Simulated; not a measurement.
## Te_O (+1) in a 60-atom cell of RbIO3 (R3m)

How does the lattice of RbIO3 (R3m) respond to Te_O at charge +1, and which states lie at the filling edge? The model is a cell of 60 host atoms with 1 O taken out and 1 Te put in.

Calculated with an electronic-structure code; plane-wave PAW DFT, PBEsol and r2SCAN; relaxation and single points of a defect supercell at fixed charge in a uniform background.

**1. Starting point**

The cell holds 60 atoms: 12 Rb, 12 I, 35 O and 1 Te. Its edges and angles: a = 10.058 Å, b = 10.058 Å, c = 12.619 Å, α = 71.7°, β = 71.7°, γ = 65.8°. It derives from RbIO3 (space group R3m). Nearest the centre at fractional (0.520, 0.372, 0.666): Te59 at 0.00 Å, I41 at 1.83 Å, I40 at 2.67 Å, O53 at 2.80 Å, O44 at 2.80 Å, Rb5 at 3.04 Å, Rb32 at 3.18 Å, Rb34 at 3.18 Å. The cell carries charge +1.

Known beforehand: the electronic dielectric constant, (4.11, 4.11, 3.51), and the static one, (9.15, 9.15, 7.48), from a response run on this crystal (DFPT, PBEsol) at that run's own cell.

The cell's shortest repeat is 10.1 Å.

The run is spin-polarised, with the moment locked to 1 μB.

**2. Relaxing the atoms, PBEsol**

Each atom starts 0.05 Å or so off its site in a random direction. Forces are taken at one point at (¼, ¼, ¼). The cell holds 1 electron fewer than the neutral one, with a uniform background that keeps it neutral on the whole. The electron count is odd, so at least one spin is unpaired; this run locks the moment at 1 μB.

File qp1_M1.relax/input.yaml:

```yaml
crystal:
  lattice:
    - [-3.1548727, 5.46439986, 7.83265126]
    - [6.3097454, 5.0e-08, 7.8326513]
    - [6.3097454, 10.92879962, -7.0e-08]
  atoms:
    - { symbol: Rb, position: [0.2571769, 0.2571769, 0.37141155] }
    - { symbol: Rb, position: [0.2571769, 0.59051023, 0.03807822] }
    - { symbol: Rb, position: [0.2571769, 0.92384356, 0.20474488] }
    - { symbol: Rb, position: [0.7571769, 0.09051023, 0.28807822] }
    - { symbol: Rb, position: [0.7571769, 0.42384356, 0.45474488] }
    - { symbol: Rb, position: [0.7571769, 0.7571769, 0.12141155] }
    - { symbol: I, position: [0.00137521, 0.00137521, 0.49931239] }
    - { symbol: I, position: [0.00137521, 0.33470854, 0.16597906] }
    - { symbol: I, position: [0.00137521, 0.66804188, 0.33264573] }
    - { symbol: I, position: [0.50137521, 0.16804188, 0.08264573] }
    - { symbol: I, position: [0.50137521, 0.50137521, 0.24931239] }
    - { symbol: I, position: [0.50137521, 0.83470854, 0.41597906] }
    - { symbol: O, position: [0.29807874, 0.26011985, 0.11045035] }
    - { symbol: O, position: [0.29807874, 0.59345319, 0.27711702] }
    - { symbol: O, position: [0.29807874, 0.92678652, 0.44378368] }
    - { symbol: O, position: [0.79807874, 0.09345319, 0.02711702] }
    - { symbol: O, position: [0.79807874, 0.42678652, 0.19378368] }
    - { symbol: O, position: [0.79807874, 0.76011985, 0.36045035] }
    - { symbol: O, position: [0.01960958, 0.20525569, 0.3045491] }
    - { symbol: O, position: [0.01960958, 0.53858902, 0.47121577] }
    - { symbol: O, position: [0.01960958, 0.87192235, 0.13788244] }
    - { symbol: O, position: [0.51960958, 0.03858902, 0.22121577] }
    - { symbol: O, position: [0.51960958, 0.37192235, 0.38788244] }
    - { symbol: O, position: [0.51960958, 0.70525569, 0.0545491] }
    - { symbol: O, position: [0.01960958, 0.20525569, 0.08301827] }
    - { symbol: O, position: [0.01960958, 0.53858902, 0.24968493] }
    - { symbol: O, position: [0.01960958, 0.87192235, 0.4163516] }
    - { symbol: O, position: [0.51960958, 0.03858902, -0.00031507] }
    - { symbol: O, position: [0.51960958, 0.37192235, 0.1663516] }
    - { symbol: O, position: [0.51960958, 0.70525569, 0.33301827] }
    - { symbol: Rb, position: [0.2571769, 0.2571769, 0.87141155] }
    - { symbol: Rb, position: [0.2571769, 0.59051023, 0.53807822] }
    - { symbol: Rb, position: [0.2571769, 0.92384356, 0.70474488] }
    - { symbol: Rb, position: [0.7571769, 0.09051023, 0.78807822] }
    - { symbol: Rb, position: [0.7571769, 0.42384356, 0.95474488] }
    - { symbol: Rb, position: [0.7571769, 0.7571769, 0.62141155] }
    - { symbol: I, position: [0.00137521, 0.00137521, 0.99931239] }
    - { symbol: I, position: [0.00137521, 0.33470854, 0.66597906] }
    - { symbol: I, position: [0.00137521, 0.66804188, 0.83264573] }
    - { symbol: I, position: [0.50137521, 0.16804188, 0.58264573] }
    - { symbol: I, position: [0.50137521, 0.50137521, 0.74931239] }
    - { symbol: I, position: [0.50137521, 0.83470854, 0.91597906] }
    - { symbol: O, position: [0.29807874, 0.26011985, 0.61045035] }
    - { symbol: O, position: [0.29807874, 0.59345319, 0.77711702] }
    - { symbol: O, position: [0.29807874, 0.92678652, 0.94378368] }
    - { symbol: O, position: [0.79807874, 0.09345319, 0.52711702] }
    - { symbol: O, position: [0.79807874, 0.42678652, 0.69378368] }
    - { symbol: O, position: [0.79807874, 0.76011985, 0.86045035] }
    - { symbol: O, position: [0.01960958, 0.20525569, 0.8045491] }
    - { symbol: O, position: [0.01960958, 0.53858902, 0.97121577] }
    - { symbol: O, position: [0.01960958, 0.87192235, 0.63788244] }
    - { symbol: O, position: [0.51960958, 0.03858902, 0.72121577] }
    - { symbol: O, position: [0.51960958, 0.37192235, 0.88788244] }
    - { symbol: O, position: [0.51960958, 0.70525569, 0.5545491] }
    - { symbol: O, position: [0.01960958, 0.20525569, 0.58301827] }
    - { symbol: O, position: [0.01960958, 0.53858902, 0.74968493] }
    - { symbol: O, position: [0.01960958, 0.87192235, 0.9163516] }
    - { symbol: O, position: [0.51960958, 0.03858902, 0.49968493] }
    - { symbol: Te, position: [0.51960958, 0.37192235, 0.6663516] }
    - { symbol: O, position: [0.51960958, 0.70525569, 0.83301827] }
  host:
    repeats: [1, 1, 2]
    atoms:
      - { symbol: Rb, position: [0.2571769, 0.2571769, 0.7428231] }
      - { symbol: Rb, position: [0.2571769, 0.59051023, 0.07615644] }
      # ... 28 more atoms of the perfect host
total_charge: 1
basis:
  ecutwfc: 420
  xc_grid: 2
hamiltonian:
  xc: pbesol
kpoints:
  mp_grid: { grid: [1, 1, 1], shift: [0.25, 0.25, 0.25] }
magnetization:
  spin_polarized: true
  initial_magnetization: 1
  spin_locking: { lock_magnetization: hard }
scf:
  occupations: { method: fixed }
  max_iter: 80
output:
  forces: true
  charged_corrections:
    epsilon: [4.11, 4.11, 3.51]
    static_epsilon: [9.15, 9.15, 7.48]
    defect_position: [0.51961, 0.371922, 0.666352]
relax:
  f_tol: 0.02
  max_steps: 80
  random_displacement: { amplitude: 0.05, seed: 3315 }
checkpoint:
  write: "../qp1_M1.relax.run"
  compress: false
  write_wavefunctions: true
  write_every: 100000
```

Command:

```
$ dft run input.yaml --threads 4 --pin off --max-ram 7536MiB --backend cpu --events-out ev --progress --plain --runs-dir out
```

Numbers of over 12 decimals in the logs are rounded to 6 here.

Output:

```text
[... repeated set-up lines and file paths are left out, and long positions are rounded to six places ...]
Engine: dft, x86_64-unknown-linux-gnu
Pseudopotentials: kind: paw
Pseudopotential: Rb, paw, valence charge 9, recommended cutoff 420 eV (normal), Rb.paw
Pseudopotential: I, paw, valence charge 17, recommended cutoff 420 eV (normal), I.paw
Pseudopotential: O, paw, valence charge 6, recommended cutoff 420 eV (normal), O.paw
Pseudopotential: Te, paw, valence charge 16, recommended cutoff 420 eV (normal), Te.paw
Functional definition: PBEsol
  exchange = pbesol_x
  correlation = pbesol_c
Crystal: 60 atoms, lattice volume = 1080.247 Å³
Basis set: ecut = 420 eV, 21113 PW (Γ), exchange–correlation on 144×144×180 points (8 copies of the dense FFT grid, shifted against one another)
Bands: 329, of which v1, the nominal top of the filled ones, is band 269 counted from 1 (268 counted from 0)
Symmetry: 1 space group operations
k-points: 1
Non-local potential: Rb, projectors of the file, l = 0: 3, l = 1: 2, l = 2: 2
Non-local potential: I, projectors of the file, l = 0: 2, l = 1: 2, l = 2: 2, l = 3: 2
Non-local potential: O, projectors of the file, l = 0: 2, l = 1: 2, l = 2: 1
Non-local potential: Te, projectors of the file, l = 0: 2, l = 1: 2, l = 2: 2, l = 3: 2
PAW form: soft (Blöchl's): semilocal exchange-correlation on the pseudo side does not see the compensation charge
PAW frozen core: Rb, regenerated for the run's functional, and the local potential with it (the file was generated under x = pbe(κ = 0.804, μ = 0.219515), c = pbe(β = 0.066725))
PAW frozen core: I, regenerated for the run's functional, and the local potential with it (the file was generated under x = pbe(κ = 0.804, μ = 0.219515), c = pbe(β = 0.066725))
PAW frozen core: O, regenerated for the run's functional, and the local potential with it (the file was generated under x = pbe(κ = 0.804, μ = 0.219515), c = pbe(β = 0.066725))
PAW frozen core: Te, regenerated for the run's functional, and the local potential with it (the file was generated under x = pbe(κ = 0.804, μ = 0.219515), c = pbe(β = 0.066725))
PAW one-centre angular grid: Rb, 110 points (default); XC on 64 Gauss nodes
PAW one-centre angular grid: I, 590 points (default); XC on 64 Gauss nodes
PAW one-centre angular grid: O, 110 points (default); XC on 64 Gauss nodes
PAW one-centre angular grid: Te, 590 points (default); XC on 64 Gauss nodes
Initial density: superposition of atomic densities (chi_scale 0.1, normalization cell, long waves kept (reshape's long-wave potential 0.48 eV rms))
Starting moments: Σ|m| = 1 μB on 60 of 60 sites
Initial wavefunctions: pseudopotential atomic-orbital guess
Functional: x = pbesol(κ = 0.804, μ = 0.123457), c = pbesol(β = 0.046)
SCF iter   1: F=—  HF=-154332.538684 eV  |F-HF|=—  |Δ(HF+E_count)|=         —  Δρ=3.76e-2 (↑3.69e-2 ↓3.76e-2)  dr2=1.29e2  dr2_m=3.39e-2  M=1.000 μB ∫|m|=1.043 μB  β_m=0.30  ethr=3.10e-3  ⟨swp⟩=7.0  Hψ=2352  notcnv=0  defer=114
preconditioner: auto → Resta (q_TF=auto, 2.428 Å⁻¹)  ε∞=3.6  [insulator: Δε(μ)=0.356 eV  Ē_g=13.578 eV  n_scr=254 (ndim 8)  ℏωp=22.1 eV  f_vac=0.013  ε∞_Penn≈3.6]
spin=Collinear: Resta preconditioning applied to the charge; magnetization (m = ρ↑ − ρ↓) channel mixes plain (no charge-response kernel on spin).
SCF iter   2: F=—  HF=-154305.475782 eV  |F-HF|=—  |Δ(HF+E_count)|=    2.71e1  Δρ=2.48e-2 (↑2.42e-2 ↓2.48e-2)  dr2=5.75e1  dr2_m=1.21e-2  M=1.000 μB ∫|m|=1.040 μB  β_m=0.55  ethr=3.10e-3  ⟨swp⟩=4.0  Hψ=1280  notcnv=0  defer=115
SCF iter   3: F=—  HF=-154282.881853 eV  |F-HF|=—  |Δ(HF+E_count)|=    2.26e1  Δρ=1.01e-2 (↑8.21e-3 ↓1.01e-2)  dr2=5.13e0  dr2_m=7.07e-2  M=1.000 μB ∫|m|=1.099 μB  β_m=0.56  ethr=3.10e-3  ⟨swp⟩=5.0  Hψ=1844  notcnv=0  defer=116
SCF iter   4: F=—  HF=-154281.491540 eV  |F-HF|=—  |Δ(HF+E_count)|=    1.39e0  Δρ=4.34e-3 (↑4.28e-3 ↓4.34e-3)  dr2=1.06e0  dr2_m=2.19e-3  M=1.000 μB ∫|m|=1.059 μB  β_m=0.64  ethr=9.55e-4  ⟨swp⟩=4.0  Hψ=952  notcnv=0  defer=117
SCF iter   5: F=—  HF=-154281.377994 eV  |F-HF|=—  |Δ(HF+E_count)|=   1.14e-1  Δρ=5.71e-3 (↑2.84e-3 ↓5.71e-3)  dr2=9.05e-1  dr2_m=3.81e-2  M=1.000 μB ∫|m|=1.086 μB  β_m=0.56  ethr=1.97e-4  ⟨swp⟩=5.0  Hψ=977  notcnv=0  defer=117
SCF iter   6: F=—  HF=-154281.279744 eV  |F-HF|=—  |Δ(HF+E_count)|=   9.82e-2  Δρ=2.27e-3 (↑1.27e-3 ↓2.27e-3)  dr2=1.68e-1  dr2_m=5.33e-3  M=1.000 μB ∫|m|=1.065 μB  β_m=0.56  ethr=1.69e-4  ⟨swp⟩=5.0  Hψ=943  notcnv=0  defer=117
SCF iter   7: F=—  HF=-154281.265073 eV  |F-HF|=—  |Δ(HF+E_count)|=   1.47e-2  Δρ=9.08e-4 (↑8.22e-4 ↓9.08e-4)  dr2=3.30e-2  dr2_m=2.01e-4  M=1.000 μB ∫|m|=1.068 μB  β_m=0.49  ethr=3.12e-5  ⟨swp⟩=4.0  Hψ=1112  notcnv=0  defer=117
SCF iter   8: F=—  HF=-154281.262076 eV  |F-HF|=—  |Δ(HF+E_count)|=   3.00e-3  Δρ=3.18e-4 (↑2.32e-4 ↓3.18e-4)  dr2=2.46e-3  dr2_m=1.54e-4  M=1.000 μB ∫|m|=1.070 μB  β_m=0.59  ethr=6.14e-6  ⟨swp⟩=3.0  Hψ=910  notcnv=0  defer=117
SCF iter   9: F=—  HF=-154281.262666 eV  |F-HF|=—  |Δ(HF+E_count)|=   5.90e-4  Δρ=2.21e-4 (↑1.51e-4 ↓2.21e-4)  dr2=1.35e-3  dr2_m=6.47e-5  M=1.000 μB ∫|m|=1.069 μB  β_m=0.56  ethr=4.58e-7  ⟨swp⟩=2.5  Hψ=1007  notcnv=0  defer=117
SCF iter  10: F=—  HF=-154281.262823 eV  |F-HF|=—  |Δ(HF+E_count)|=   1.57e-4  Δρ=8.27e-5 (↑6.65e-5 ↓8.27e-5)  dr2=2.07e-4  dr2_m=5.53e-6  M=1.000 μB ∫|m|=1.070 μB  β_m=0.54  ethr=2.51e-7  ⟨swp⟩=2.0  Hψ=933  notcnv=0  defer=117
SCF iter  11: F=—  HF=-154281.262868 eV  |F-HF|=—  |Δ(HF+E_count)|=   4.48e-5  Δρ=2.70e-5 (↑2.28e-5 ↓2.70e-5)  dr2=2.14e-5  dr2_m=7.91e-7  M=1.000 μB ∫|m|=1.070 μB  β_m=0.56  ethr=3.85e-8  ⟨swp⟩=2.0  Hψ=1018  notcnv=0  defer=117
SCF iter  12: F=—  HF=-154281.262882 eV  |F-HF|=—  |Δ(HF+E_count)|=   1.42e-5  Δρ=1.04e-5 (↑9.76e-6 ↓1.04e-5)  dr2=3.68e-6  dr2_m=1.05e-7  M=1.000 μB ∫|m|=1.070 μB  β_m=0.62  ethr=1.86e-9  ⟨swp⟩=4.0  Hψ=1831  notcnv=0
SCF iter  13: F=-154281.262886 eV  HF=-154281.262886 eV  |F-HF|=7.01e-8  |Δ(HF+E_count)|=   3.33e-6  Δρ=5.79e-6 (↑5.29e-6 ↓5.79e-6)  dr2=1.38e-6  dr2_m=1.48e-8  M=1.000 μB ∫|m|=1.070 μB  ethr=6.86e-10  ⟨swp⟩=3.0  Hψ=1578  notcnv=0
SCF 1 converged in 13 iterations: F = -154281.262886 eV  dr2 = 1.38e-6
  greatest PAW one-centre occupation: 1.003 electrons in one spin orbital (limit 2), on the Te atom at site 58 (counted from 0), in its partial waves of l = 2
relax step   1: F+E_penalty+E_count = -154281.26288560 eV  Δ(F+E_penalty+E_count) = +0.000e0 eV  max|allowed force component| = 3.650e1 eV/Å  Δτ_max = 0.0000 Å  (13 SCF iters, dr2 threshold 1.00e-5 eV, accepted)
[... the SCF cycles and remarks between the steps are left out from here to the last step ...]
[...]
relax step  18: F+E_penalty+E_count = -154295.56092579 eV  Δ(F+E_penalty+E_count) = -1.674e-3 eV  max|allowed force component| = 4.639e-2 eV/Å  Δτ_max = 0.0655 Å  (9 SCF iters, dr2 threshold 4.91e-7 eV, accepted)
relax step  19: F+E_penalty+E_count = -154295.56208592 eV  Δ(F+E_penalty+E_count) = -1.160e-3 eV  max|allowed force component| = 5.175e-2 eV/Å  Δτ_max = 0.0418 Å  (7 SCF iters, dr2 threshold 2.15e-6 eV, accepted)
relax step  20: F+E_penalty+E_count = -154295.56322912 eV  Δ(F+E_penalty+E_count) = -1.143e-3 eV  max|allowed force component| = 3.495e-2 eV/Å  Δτ_max = 0.0516 Å  (8 SCF iters, dr2 threshold 2.68e-6 eV, accepted)
relax step  21: F+E_penalty+E_count = -154295.56400353 eV  Δ(F+E_penalty+E_count) = -7.744e-4 eV  max|allowed force component| = 2.945e-2 eV/Å  Δτ_max = 0.0178 Å  (8 SCF iters, dr2 threshold 5.57e-7 eV, accepted)
relax step  22: F+E_penalty+E_count = -154295.56432986 eV  Δ(F+E_penalty+E_count) = -3.263e-4 eV  max|allowed force component| = 2.314e-2 eV/Å  Δτ_max = 0.0129 Å  (8 SCF iters, accepted)
SCF iter   1: F=—  HF=-154295.565232 eV  |F-HF|=—  |Δ(HF+E_count)|=         —  Δρ=1.80e-4 (↑1.80e-4 ↓1.78e-4)  dr2=8.50e-4  dr2_m=5.76e-6  M=1.000 μB ∫|m|=1.093 μB  β_m=0.30  ethr=1.76e-6  ⟨swp⟩=5.0  Hψ=1336  notcnv=0  defer=117
SCF iter   2: F=—  HF=-154295.565109 eV  |F-HF|=—  |Δ(HF+E_count)|=   1.23e-4  Δρ=1.23e-4 (↑1.23e-4 ↓1.22e-4)  dr2=3.06e-4  dr2_m=3.44e-6  M=1.000 μB ∫|m|=1.093 μB  β_m=0.49  ethr=1.58e-7  ⟨swp⟩=2.0  Hψ=720  notcnv=0  defer=117
SCF iter   3: F=—  HF=-154295.565055 eV  |F-HF|=—  |Δ(HF+E_count)|=   5.42e-5  Δρ=4.57e-5 (↑4.53e-5 ↓4.57e-5)  dr2=7.20e-5  dr2_m=4.37e-7  M=1.000 μB ∫|m|=1.093 μB  β_m=0.49  ethr=5.70e-8  ⟨swp⟩=2.0  Hψ=963  notcnv=0  defer=117
SCF iter   4: F=—  HF=-154295.564482 eV  |F-HF|=—  |Δ(HF+E_count)|=   5.73e-4  Δρ=1.34e-5 (↑1.20e-5 ↓1.34e-5)  dr2=5.87e-6  dr2_m=7.93e-8  M=1.000 μB ∫|m|=1.093 μB  β_m=0.61  ethr=1.34e-8  ⟨swp⟩=2.0  Hψ=907  notcnv=0  defer=117
SCF iter   5: F=—  HF=-154295.564483 eV  |F-HF|=—  |Δ(HF+E_count)|=   3.04e-7  Δρ=8.60e-6 (↑7.93e-6 ↓8.60e-6)  dr2=2.94e-6  dr2_m=1.18e-8  M=1.000 μB ∫|m|=1.093 μB  β_m=0.55  ethr=1.09e-9  ⟨swp⟩=2.0  Hψ=963  notcnv=0  defer=117
SCF iter   6: F=—  HF=-154295.564482 eV  |F-HF|=—  |Δ(HF+E_count)|=   2.61e-7  Δρ=2.67e-6 (↑2.51e-6 ↓2.67e-6)  dr2=2.19e-7  dr2_m=2.18e-9  M=1.000 μB ∫|m|=1.093 μB  β_m=0.62  ethr=5.48e-10  ⟨swp⟩=2.0  Hψ=907  notcnv=0  defer=117
SCF iter   7: F=-154295.564482 eV  HF=-154295.564482 eV  |F-HF|=1.75e-10  |Δ(HF+E_count)|=   7.19e-8  Δρ=1.27e-6 (↑1.27e-6 ↓1.23e-6)  dr2=5.67e-8  dr2_m=2.17e-10  M=1.000 μB ∫|m|=1.093 μB  ethr=1.86e-11  ⟨swp⟩=3.5  Hψ=1665  notcnv=0
SCF 23 converged in 7 iterations: F = -154295.564482 eV  dr2 = 5.67e-8
relax step  23: F+E_penalty+E_count = -154295.56448236 eV  Δ(F+E_penalty+E_count) = -1.525e-4 eV  max|allowed force component| = 1.197e-2 eV/Å  Δτ_max = 0.0044 Å  (7 SCF iters, accepted)
NSCF: frozen V_eff on 1 k-points
the band table was solved once a step of the walk had ended and its energy, with any forces and stress, was formed, with the checks that follow a solve (3029 applications of the Hamiltonian). They found nothing against the state; [...]
SCF converged after 7 iterations
Stability checked in part: among states of this total moment the steps that led to this state did not find it unstable. No probe was made; neither looks for a lower state of another moment (fixed_total_moment; see scf.lower_state_search)
Magnetization: 1.0000 μB (269.0000 up, 268.0000 down)
Absolute magnetization: 1.0947 μB (∫|ρ↑−ρ↓|, with the PAW one-centre terms)
Spin contamination: 0.0021 ħ² per cell (⟨S²⟩ above its minimum at these occupations)
Per-site moments (μB) at R_I (Å): [(0.000130837, 1.209625), (0.00091464, 1.190717), (5.640060771753651e-6, 1.264068), [... 57 left out ...]
Free energy (F): -154295.564482 eV
Harris-Foulkes:  -154295.564482 eV  (|F-HF|=1.75e-10)
Internal energy: -154295.564482 eV  (E = F + TS)
E sigma→0 (E₀):  -154295.564482 eV
Fermi energy:    6.721406 (↑ 6.721406, ↓ 6.409944) eV
--- Per-component energies (eV) ---
  E_band       = -6054.965616
  E_kinetic    = 10896.688235
  E_local      = -46783.127869  (includes V_loc(G=0)·N_el)
  E_nonlocal   = 2402.188231
  E_hartree    = 20513.311776
  E_xc         = -5754.479697
  E_vxc        = -6557.565198  (∫ρ·V_xc dr)
  E_paw        = -97557.123876  (= ΣΔE_a)
  E_vpaw       = -7039.853510  (= ΣTr[D̂ρ^β])
  E_aug_tail   = 0.085606  (compensation charges beyond the density's cutoff)
  E_ewald      = -38021.146533
  E_core_change = 8.039646  (= ΣΔE_core)
  E_smearing   = -0.000000  (= −TS)
  E_closure    = -0.000000  (closes the sum)
  E_deformation_potential = 14.054523  (in the stress; not in F)
  Σ components = -154295.564482   (vs F -154295.564482, Δ=0.00e0)
--- Forces (eV/Å), atoms counted from 1 ---
  atom   1  Rb    -0.00025627     0.00118700    -0.00039705
  atom   2  Rb    -0.00241949    -0.00040457     0.00248629
  [... 2 atoms left out ...]
  atom   5  Rb    -0.00204200     0.00198224    -0.00006999
  [... 26 atoms left out ...]
  atom  32  Rb     0.00259126     0.00027669    -0.00261574
  [... 1 atom left out ...]
  atom  34  Rb     0.00006835    -0.00187617     0.00021411
  [... 5 atoms left out ...]
  atom  40  I     -0.00053899     0.00214149     0.00068685
  atom  41  I     -0.00071440     0.01171877    -0.00129032
  [... 1 atom left out ...]
  atom  43  O     -0.00026778    -0.00013507     0.00106734
  atom  44  O      0.00194694    -0.00199892    -0.00276741
  [... 7 atoms left out ...]
  atom  52  O     -0.00159156     0.00246453     0.00033074
  atom  53  O      0.00064164    -0.00247914     0.00208376
  [... 5 atoms left out ...]
  atom  59  Te     0.00017188    -0.00406118    -0.00026442
  [... 1 atom left out ...]
  max |Σ_I F_I| component: 4.79e-5 eV/Å
--- Charged-cell corrections in eV (Makov–Payne, q = +1.000 e, ε = [9.150, 9.150, 7.480]) ---
  F (periodic)     = -154295.564482  (uncorrected; the corrections below are reported, never added to it)
  E_corr1          = +0.232761  (monopole, q²α_M/2ε̄L, of the cell on which ε is isotropic)
  F Makov-Payne    = -154295.331722  (F + E_corr1; no measured alignment; for a localised charge, not one spread in a band: unchecked)
  no potential alignment in this run, which stands beside a crystal: run the host's input off dft write-host-input, and read the two finished runs by dft place-levels (neither reads a slab, a wire or a sheet, whose cell leaves a vacuum)
--- Band table (eV) ---
  k-point 0 ↑: bands = ["-41.0346", "-41.0266", "-41.0066", "-41.0033", [... 321 left out ...] "14.6122", "14.6366", "14.7009", "14.7353"]
  k-point 0 ↓: bands = ["-41.0248", "-41.0187", "-41.0066", "-41.0033", [... 321 left out ...] "14.6188", "14.6499", "14.7079", "14.7458"]
--- Relaxed structure (23 steps of the walk, 23 accepted, 0 SCFs on fresh bases) ---
  F+E_penalty+E_count = -154295.56448236 eV   max|allowed force component| = 1.197e-2 eV/Å
  atoms:
    - { symbol: Rb, position: [0.262410, 0.256992, 0.369687] }
    - { symbol: Rb, position: [0.258658, 0.588519, 0.041263] }
    [... 2 atoms left out ...]
    - { symbol: Rb, position: [0.752172, 0.435805, 0.450403] }
    [... 26 atoms left out ...]
    - { symbol: Rb, position: [0.230251, 0.647574, 0.487738] }
    [... 1 atom left out ...]
    - { symbol: Rb, position: [0.761896, 0.087016, 0.790527] }
    [... 5 atoms left out ...]
    - { symbol: I, position: [0.519488, 0.148394, 0.571924] }
    - { symbol: I, position: [0.526279, 0.522854, 0.761423] }
    [... 1 atom left out ...]
    - { symbol: O, position: [0.311307, 0.240713, 0.610689] }
    - { symbol: O, position: [0.320021, 0.620439, 0.797018] }
    [... 7 atoms left out ...]
    - { symbol: O, position: [0.544624, 0.010913, 0.705888] }
    - { symbol: O, position: [0.551937, 0.385029, 0.895889] }
    [... 5 atoms left out ...]
    - { symbol: Te, position: [0.382576, 0.402550, 0.687969] }
    [... 1 atom left out ...]
```

The job ended after 5.6 min (4 threads of Intel Xeon 6975P-C (Granite Rapids), shared host; peak memory 4 GiB).

(Part 1 of 2 ends here.)

[Logs are printed without paths, hosts, clocks, repeated set-up lines and the standing remarks that a program may print on its own settings, such as how far it seeks lower states.]

[Hosts, paths, dates, database ids (printed as entryN), source tags and the programs' standing remarks are cut or masked in the printed files.]

[A defect's name tells the site on which it was built; relaxed atoms can leave that site.]

[For some hosts the program warned that the k-mesh of the response run may be too coarse for force constants and the static dielectric constant; such warnings are not shown here.]
